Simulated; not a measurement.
# The vacancy V_P in BP (F-43m) at charge +1, part 2 of 2

One charge state (+1) of a vacancy in BP (F-43m), run in a cell of 54 host atoms with 1 P taken out.

Plane-wave PAW DFT, r2SCAN and PBEsol; relaxation and single points of a defect supercell at fixed charge in a uniform background.

So far: The structure; Geometry, r2SCAN.

### Step 3. Single point on the relaxed structure

Level of this step: plane-wave PAW DFT, r2SCAN; single point of a charged defect supercell on the structure relaxed with r2SCAN.

This run also reports how far each state near the gap is spread.

qp1.point/input.yaml

```yaml
crystal:
  checkpoint: "../qp1.relax.run"
  host: checkpoint
total_charge: 1
basis:
  ecutwfc: 500
  xc_grid: 2
hamiltonian:
  xc: r2scan
kpoints:
  mp_grid: { grid: [2, 2, 2], shift: [0.5, 0.5, 0.5] }
scf:
  occupations: { method: fixed }
  max_iter: 60
output:
  forces: true
  eigenvalues: true
  charged_corrections:
    epsilon: 9.31
    static_epsilon: 9.42
    defect_position: [0.25, 0.583333, 0.583333]
  eigenstates: { localisation: true }
  populations: true
  band_densities: [{ bands: [v1, v1] }, { bands: [c1, c1] }]
  write_density: true
  write_potential: true
  volumetric_format: npy
  elf: true
checkpoint:
  read: "../qp1.relax.run"
  write: "../qp1.point.run"
  compress: false
  write_wavefunctions: false
  write_every: 100000
```

On the command line:

```console
$ dft run input.yaml --threads 4 --pin off --max-ram 7536MiB --backend cpu --events-out ev --progress --plain --runs-dir out
```

Numbers of over 12 decimals in the logs are rounded to 6 here.

Log:

```text
[...]
crystal.checkpoint: the structure is that of <dir>, a `relax` run, at its step 5: its result, under r2scan at a charge of 1 e; 53 atoms read, 0 with a starting moment; crystal.structure_sha256 for this input is
[...]
Crystal: 53 atoms, lattice volume = 630.197 Å³
Basis set: ecut = 500 eV, 16049 PW (Γ), exchange–correlation on 144×144×144 points (8 copies of the dense FFT grid, shifted against one another)
Bands: 158, of which v1, the nominal top of the filled ones, is band 105 counted from 1 (104 counted from 0)
Symmetry: 1 space group operations
[...]
k-points: 4 of 8 (time reversal used)
[...]
SCF iter   1: F=—  HF=-23995.255434 eV  |F-HF|=—  |Δ(HF+E_count)|=         —  Δρ=5.82e-7  dr2=2.88e-9  dr2_τ=4.22e-11  ethr=4.36e-12  ⟨swp⟩=3.0  Hψ=1470  notcnv=0
[...]
SCF iter   2: F=-23995.255434 eV  HF=-23995.255434 eV  |F-HF|=5.09e-10  |Δ(HF+E_count)|=  8.22e-10  Δρ=3.83e-7  dr2=1.27e-9  dr2_τ=1.52e-11  ethr=1.37e-12  ⟨swp⟩=7.8  Hψ=2834  notcnv=0
SCF 1 converged in 2 iterations: F = -23995.255434 eV  dr2 = 1.27e-9
[...]
SCF converged after 2 iterations
Free energy (F): -23995.255434 eV
[...]
Internal energy: -23995.255434 eV  (E = F + TS)
E sigma→0 (E₀):  -23995.255434 eV
Fermi energy:    8.420262 eV
[...]
--- Forces (eV/Å), atoms counted from 1 ---
  atom   1  B      0.00372107    -0.00252367    -0.00397423
  atom   2  P      0.00181024    -0.00022643    -0.00118065
  [... 8 atoms left out ...]
  atom  11  P      0.00181363     0.00168892    -0.00466339
  [... 1 atom left out ...]
  atom  13  P      0.00357681     0.00086723    -0.00126870
  [... 1 atom left out ...]
  atom  15  P      0.00033351    -0.00612515     0.00084456
  atom  16  B      0.00447725    -0.00162184    -0.00272604
  [... 11 atoms left out ...]
  atom  28  B     -0.00055163     0.00151243    -0.00232920
  [... 3 atoms left out ...]
  atom  32  B     -0.00048873    -0.00385102     0.00271609
  [... 1 atom left out ...]
  atom  34  B      0.00036258     0.00098347    -0.00012770
  [... 10 atoms left out ...]
  atom  45  P     -0.00552228     0.00097952     0.00148970
  [... 1 atom left out ...]
  atom  47  P     -0.00060511     0.00426031    -0.00021260
  [... 3 atoms left out ...]
  atom  51  P     -0.00288117     0.00116927     0.00516842
  [... 2 atoms left out ...]
  max |Σ_I F_I| component: 2.34e-3 eV/Å
--- Charged-cell corrections in eV (Makov–Payne, q = +1.000 e, ε = 9.310 of the electrons, 9.420 with the ions) ---
[...]
E_corr1          = +0.260527  (monopole, q²α_M/2εL)
  F Makov-Payne    = n/a  (the rows are of the electrons' constant alone; dft place-levels tells what screens the charge)
[...]
--- Band table (eV) ---
[...]
[... further k-points left out ...]
--- Löwdin populations: 53 sites ---
  site symbol       q [e]
     0      B      3.6733
     1      P      4.2312
  [... 8 atoms left out ...]
    10      P      4.2163
  [... 1 atom left out ...]
    12      P      4.2171
  [... 1 atom left out ...]
    14      P      4.2163
    15      B      3.4929
  [... 11 atoms left out ...]
    27      B      3.4929
  [... 3 atoms left out ...]
    31      B      3.4929
  [... 1 atom left out ...]
    33      B      3.5179
  [... 10 atoms left out ...]
    44      P      4.2168
  [... 1 atom left out ...]
    46      P      4.2171
  [... 3 atoms left out ...]
    50      P      4.2171
  [... 2 atoms left out ...]
  spilling = 0.008706 (of n_electrons = 210.000000)
--- Band densities, each state counted as filled ---
  window                                       electrons  max residual (eV)  cut levels
  bands: [v1, v1]                               2.000000             2.9e-9           1
  bands: [c1, c1]                               2.000000             1.8e-5           0
```

Run time: 21 s. Hardware: 4 threads of Arm Neoverse V2, shared host; peak memory 2.6 GiB.

States next to the filling edge at the first k-point, on the run's own zero (eigenstates.tsv). The participation number counts the atoms that a state is spread over, of 53; bands count from 0.

| spin | band | energy (eV) | occupation | participation | largest share on | share |
| --- | --- | --- | --- | --- | --- | --- |
| both | 99 | 7.579 | 2.00 | 47.1 | B26 | 0.03 |
| both | 100 | 7.579 | 2.00 | 47.1 | B10 | 0.03 |
| both | 101 | 7.672 | 2.00 | 28.2 | B16 | 0.09 |
| both | 102 | 7.729 | 2.00 | 24.1 | B34 | 0.12 |
| both | 103 | 8.399 | 2.00 | 45.6 | B9 | 0.04 |
| both | 104 | 8.399 | 2.00 | 45.6 | B9 | 0.04 |
| both | 105 | 10.126 | 0.00 | 6.6 | B34 | 0.37 |
| both | 106 | 10.515 | 0.00 | 10.8 | B28 | 0.27 |
| both | 107 | 10.515 | 0.00 | 10.8 | B32 | 0.21 |
| both | 108 | 10.904 | 0.00 | 45.9 | B28 | 0.06 |
| both | 109 | 10.904 | 0.00 | 45.9 | B16 | 0.05 |

Under r2SCAN at the first k-point of a 2×2×2 shifted mesh, the highest filled state is spread over 46 of 53 atoms, and the lowest empty one, 1.73 eV above it, is spread over 7 of 53 atoms.

Löwdin populations of the atoms near the centre, and their excess over far atoms of the same element, which can also hold differences between inequivalent host sites (the log counts sites from 0):

| atom | distance from the centre (Å) | electrons | excess |
| --- | --- | --- | --- |
| B34 | 2.14 | 3.518 | -0.138 |
| B16 | 2.15 | 3.493 | -0.163 |
| B32 | 2.16 | 3.493 | -0.163 |
| B28 | 2.16 | 3.493 | -0.163 |
| P15 | 3.19 | 4.216 | -0.015 |
| P51 | 3.19 | 4.217 | -0.015 |
| P45 | 3.19 | 4.217 | -0.015 |
| P11 | 3.19 | 4.216 | -0.015 |

Smooth density of the highest filled band in the ac plane at fractional y = 0.583, through the centre, with atoms of P within 0.45 Å of it.

Ten steps, logarithmic in the rise over the least value, from '_' (0.02 × 1e-2 Å⁻³) to '@' (4.41 × 1e-2 Å⁻³), each cell a mean:
```
==++++++++==++####**++========::--====++**######==::--
----====++==::==++++==----==--....------==++****--__::
::....::::--::--====--::::::::..::--::::::::--==------
----::::------==++**++--::....::====--..__..--==++++==
==++++==++++++++++++**++==::..::======::....--++++++==
**####******######++++**++==::::======--::::--++++++==
##%%%%%%####%%%%@@%%**++**++==::==++++++==----++++++==
##@@@@%%%%%%%%@@@@@@%%++++**++==++********++++++++++==
**%%@@@@%%%%%%%%@@@@@@##++++++==++######******++======
++##%%%%%%%%%%%%%%@@%%%%**==--::==####******##**--::==
==++**####%%%%%%%%%%%%##**==--::--++**++++++++++==::--
==--==++**##%%%%%%%%####++==::--++======----------====
==--::--++**##%%%%%%%%**++--::--++++==--::......::==++
++==::..--++##%%@@@@%%##++--..::==++++==::..____..--++
++++==--::==**##%%@@%%##**==::..--++**++==::..____::==
==++++++====++****####**++==--::--==++++++==--::____::
::====++++==--================::::----========--..__..
__..::--====..::==++++++++++++::..::::::----==--..____
..____..::==++====++++++++++++--++++==::....::::..::::
--..____::==******++========--==**##**==::____..::====
==::....::--++****++==::::::::--**####++--..____::====
++--::..::==++******==::......::++******==--::....--==
++++==----==****##**++--::::..::==++****++++++--::::==
++**++++====**####**++====----::--==++****####**--::--
```
Columns run along a (9.6 Å), rows up along c (9.6 Å). Atoms in or near the plane, at fractional coordinates: P at (0.25, 0.25), P at (0.25, 0.92), P at (0.58, 0.25), P at (0.58, 0.58), P at (0.58, 0.92), P at (0.92, 0.25), P at (0.92, 0.58), P at (0.92, 0.92).

Smooth density of the lowest empty band in the ac plane at fractional y = 0.583, through the centre, with atoms of P within 0.45 Å of it.

Ten steps, logarithmic in the rise over the least value, from '0' (0.000 Å⁻³) to '9' (0.063 Å⁻³), each cell a mean:
```
332222566653211012245555233
211111135432111001112334212
210012323432000000000235422
543224554543210011000245533
665434665455421012100245533
787644677645542123331135543
899754689864554235554235544
899865578996454456666544544
799875457898644356666664443
578775445677764246666666323
456665544556654214544455412
234455566554443112222233322
322345678775421012210011123
332235689987541012321000012
333224679998753113332100002
233322467888754123332100001
112332334444433123321110011
001122124444443112211000001
000024544555555423210000000
000024665444555445532000000
100013566522333235654210001
111013466641011135676420001
232113566653100024677642012
333223566654210013567654123
```
Columns run along a (9.6 Å), rows up along c (9.6 Å). Atoms in or near the plane, at fractional coordinates: P at (0.25, 0.25), P at (0.25, 0.92), P at (0.58, 0.25), P at (0.58, 0.58), P at (0.58, 0.92), P at (0.92, 0.25), P at (0.92, 0.58), P at (0.92, 0.92).

Valence density in the ac plane at fractional y = 0.583, through the centre, with atoms of P within 0.45 Å of it. It is the smooth field of the valence electrons, not physical close to the nuclei.

Values in e/Å³, 13 rows by 16 columns, each cell a mean:
```
0.56 0.44 0.72 0.47 0.54 0.62 0.42 0.60 0.64 0.41 0.71 0.46 0.48 0.72 0.37 0.67
0.49 0.20 0.27 0.46 0.44 0.58 0.25 0.20 0.43 0.43 0.58 0.36 0.17 0.35 0.47 0.50
0.50 0.15 0.07 0.20 0.56 0.65 0.29 0.11 0.15 0.45 0.69 0.38 0.12 0.12 0.35 0.70
0.44 0.18 0.06 0.06 0.19 0.42 0.46 0.35 0.28 0.35 0.49 0.47 0.33 0.28 0.35 0.50
0.49 0.20 0.08 0.05 0.07 0.16 0.37 0.66 0.66 0.56 0.67 0.48 0.55 0.71 0.52 0.74
0.50 0.16 0.06 0.04 0.05 0.06 0.11 0.29 0.52 0.26 0.56 0.38 0.25 0.50 0.34 0.42
0.52 0.16 0.06 0.05 0.07 0.07 0.06 0.07 0.22 0.57 0.73 0.36 0.11 0.14 0.43 0.74
0.52 0.30 0.18 0.17 0.20 0.21 0.20 0.17 0.18 0.32 0.53 0.45 0.24 0.17 0.25 0.47
0.53 0.54 0.64 0.53 0.61 0.54 0.49 0.59 0.57 0.59 0.62 0.51 0.56 0.61 0.54 0.64
0.53 0.34 0.58 0.43 0.36 0.66 0.40 0.51 0.61 0.24 0.63 0.42 0.38 0.65 0.27 0.53
0.49 0.16 0.16 0.41 0.62 0.60 0.25 0.14 0.33 0.56 0.66 0.35 0.13 0.23 0.50 0.66
0.52 0.22 0.11 0.18 0.44 0.56 0.30 0.13 0.14 0.33 0.57 0.40 0.16 0.11 0.25 0.55
0.52 0.48 0.46 0.43 0.49 0.51 0.49 0.47 0.43 0.48 0.53 0.50 0.46 0.44 0.45 0.52
```
Columns run along a (9.6 Å), rows up along c (9.6 Å). Atoms in or near the plane, at fractional coordinates: P at (0.25, 0.25), P at (0.25, 0.92), P at (0.58, 0.25), P at (0.58, 0.58), P at (0.58, 0.92), P at (0.92, 0.25), P at (0.92, 0.58), P at (0.92, 0.92).

### Step 4. Single point on the relaxed structure, PBEsol

PBEsol on the same structure is run to see how far the result rests on the functional, though not on the errors that semilocal functionals share.

qp1.pbesol/input.yaml

```yaml
crystal:
  checkpoint: "../qp1.relax.run"
  host: checkpoint
total_charge: 1
basis:
  ecutwfc: 420
  xc_grid: 2
hamiltonian:
  xc: pbesol
kpoints:
  mp_grid: { grid: [2, 2, 2], shift: [0.5, 0.5, 0.5] }
scf:
  occupations: { method: fermi_dirac, width: 0.01 }
  max_iter: 60
output:
  forces: true
  eigenvalues: true
  charged_corrections:
    epsilon: 9.31
    static_epsilon: 9.42
    defect_position: [0.25, 0.583333, 0.583333]
checkpoint:
  write: "../qp1.pbesol.run"
  compress: false
  write_wavefunctions: false
  write_every: 100000
```

Log:

```text
[...]
Crystal: 53 atoms, lattice volume = 630.197 Å³
Basis set: ecut = 420 eV, 12339 PW (Γ), exchange–correlation on 144×144×144 points (8 copies of the dense FFT grid, shifted against one another)
Bands: 158, of which v1, the nominal top of the filled ones, is band 105 counted from 1 (104 counted from 0)
Symmetry: 1 space group operations
[...]
k-points: 4 of 8 (time reversal used)
[...]
SCF iter   1: F=—  HF=-23390.813706 eV  |F-HF|=—  |Δ(HF+E_count)|=         —  Δρ=6.51e-3  dr2=8.43e-1  ethr=1.77e-3  ⟨swp⟩=7.0  Hψ=3207  notcnv=0  defer=64
[...]
SCF iter   3: F=—  HF=-23390.622354 eV  |F-HF|=—  |Δ(HF+E_count)|=   2.60e-2  Δρ=1.00e-3  dr2=9.73e-3  ethr=5.04e-5  ⟨swp⟩=3.2  Hψ=700  notcnv=0  defer=46
[...]
atom   2  P      0.00027166    -0.00123394    -0.00214179
  [... 8 atoms left out ...]
  atom  11  P      0.02145411     0.02134001    -0.03240372
  [... 1 atom left out ...]
  atom  13  P      0.02630156    -0.02039783     0.01763118
  [... 1 atom left out ...]
  atom  15  P      0.02014141    -0.03372230     0.02060016
  atom  16  B     -0.01197177     0.01713564     0.01609423
  [... 11 atoms left out ...]
  atom  28  B      0.01809620    -0.01466828     0.01649611
  [... 3 atoms left out ...]
  atom  32  B      0.01813255     0.01507466    -0.01355248
  [... 1 atom left out ...]
  atom  34  B     -0.01165536    -0.01089744    -0.01195650
  [... 10 atoms left out ...]
  atom  45  P     -0.03308409    -0.01969101    -0.01928736
  [... 1 atom left out ...]
  atom  47  P      0.01816754     0.02699758    -0.02135937
  [... 3 atoms left out ...]
  atom  51  P      0.01615147    -0.02010246     0.02783498
  [... 2 atoms left out ...]
  max |Σ_I F_I| component: 1.37e-5 eV/Å
[...]
E_corr1          = +0.260527  (monopole, q²α_M/2εL)
[...]
--- Band table (eV) ---
[...]
[... further k-points left out ...]
[key lines of the parts left out:]
SCF converged after 8 iterations
Free energy (F): -23390.620671 eV
Fermi energy:    8.909591 eV
```

Elapsed: 15 s, on 4 threads; peak memory 2.1 GiB.

Reading the cycles: dr2 is the Hartree energy of the density residual (eV), the measure of convergence; HF is the Harris–Foulkes estimate of the energy, which meets the free energy F at convergence.

Under PBEsol at a 2×2×2 shifted mesh the largest force component on this structure is 0.03 eV/Å. Filled and empty levels lie 1.00 eV apart, against 1.17 eV under r2SCAN at the same k-points.

From the caveats of place-levels on the r2SCAN run of this state at a 2×2×2 shifted mesh, each cut to its opening words:

- charge +1: its alignment with the host at atomic sites is doubtful: the mean over the far sites moves by -0.2165 eV from their farther parts to their nearer, more than [...]

### Step 5. Summary of results

```
charge                                                                 : +1
total moment                                                           : none, the run has no spin polarisation
energy gained in the first finished relaxation of this state as set up : 1.99 eV, from the randomly displaced start
largest displacement from the ideal sites (r2SCAN)                     : 0.19 Å
atoms nearest to the centre (r2SCAN)                                   : B 2.14, B 2.15, B 2.16, B 2.16, P 3.19, P 3.19, P 3.19, P 3.19, P 3.19, P 3.20, P 3.20, P 3.20, P 3.20, P 3.20 Å
correction by place-levels, image charge and alignment (r2SCAN)        : -0.23 eV
highest filled state at the first k-point                              : spread over 46 of 53 atoms
lowest empty state at the first k-point                                : 1.73 eV above it, spread over 7 of 53 atoms
```

At charge +1 the cell relaxes by 1.99 eV from its start (a figure that depends in part on that start) in its first finished relaxation; after the last one (r2SCAN) atoms stand up to 0.19 Å from the ideal sites; at the first k-point the highest filled state is spread over 46 of 53 atoms and the lowest empty one lies 1.73 eV above it. place-levels (r2SCAN) holds charge +1 at 0 μB, and puts (+2/+1) at -0.17 eV (with band filling) (no change of the lowest state) and (+1/0) at 0.60 eV above the valence top, with a gap of 1.41 eV. The energy fell by 1.993 eV from the randomly displaced start; against the sites as typed, B28 ends farthest off, by 0.19 Å, once the mean shift is taken out. Against a neutral run at the same places, place-levels reads the difference in charge as narrow (1.25 Å where it is widest against the cell, wide from 1.36 Å); the carrier so read can be that of either run. What this leaves open: r2SCAN makes the gap too small and tends to spread out bound carriers.

[Logs are printed without paths, hosts, clocks, repeated set-up lines and the standing remarks that a program may print on its own settings, such as how far it seeks lower states.]

[Hosts, paths, dates, database ids (printed as entryN), source tags and the programs' standing remarks are cut or masked in the printed files.]

[A defect's name tells the site on which it was built; relaxed atoms can leave that site.]

[For some hosts the program warned that the k-mesh of the response run may be too coarse for force constants and the static dielectric constant; such warnings are not shown here.]
